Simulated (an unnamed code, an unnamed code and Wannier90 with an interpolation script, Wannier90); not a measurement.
Planning a run of Wannier90 4.0.3 on Cu2O (Cuprite). The input:

```
num_iter = 1200
conv_tol = 1.0e-8
conv_window = 5
dis_num_iter = 4000
dis_conv_tol = 1.0e-8
dis_mix_ratio = 0.7
write_hr = true
use_ws_distance = false
num_print_cycles = 50
! dft wannier90 interface
! projections by site (counted from 0) and shell: 0 4S, 1 4S, 2 4S, 3 4S, 0 3D, 1 3D, 2 3D, 3 3D, 4 2P, 5 2P
! states of the run's bands (counted from 1): 1-54
num_bands = 54
num_wann  = 30
dis_win_min = 2.94
dis_win_max = 19.92
dis_froz_min = 2.94
dis_froz_max = 11.68
guiding_centres = true

begin unit_cell_cart
Ang
                     4.26                      0.0                      0.0
                      0.0                     4.26                      0.0
                      0.0                      0.0                     4.26
end unit_cell_cart

begin atoms_frac
Cu                      0.25                     0.25                     0.25
Cu                      0.25                     0.75                     0.75
Cu                      0.75                     0.75                     0.25
Cu                      0.75                     0.25                     0.75
O                        0.0                      0.0                      0.0
O                        0.5                      0.5                      0.5
end atoms_frac

mp_grid = 8 8 8

[... the mesh's points ...]
```

The database entry behind the starting cell differs from later determinations by our own check (0.1 to 0.3 % short, probably kX units), so it need not match the best structure at ambient conditions.

```sh
OMP_NUM_THREADS=1 mpirun -n 8 wannier90.x w > wannier90.x.log
```

Q: How long will it take on 8 MPI ranks of Arm Neoverse V1, shared host, and how much memory?

It took 87 s; on shared hardware allow 44 s to 2.9 min.

[Paths, hosts, dates, memory and timing lines, banners, echoed tables and standing remarks are left out of the program output.]

[Logs are printed without paths, hosts, clocks, repeated set-up lines and the standing remarks that a program may print on its own settings, such as how far it seeks lower states.]

[Runs of the session that timed out or met a known fault of the program may be left out.]

[Hosts, paths, dates, database ids (printed as entryN), source tags and the programs' standing remarks are cut or masked in the printed files.]
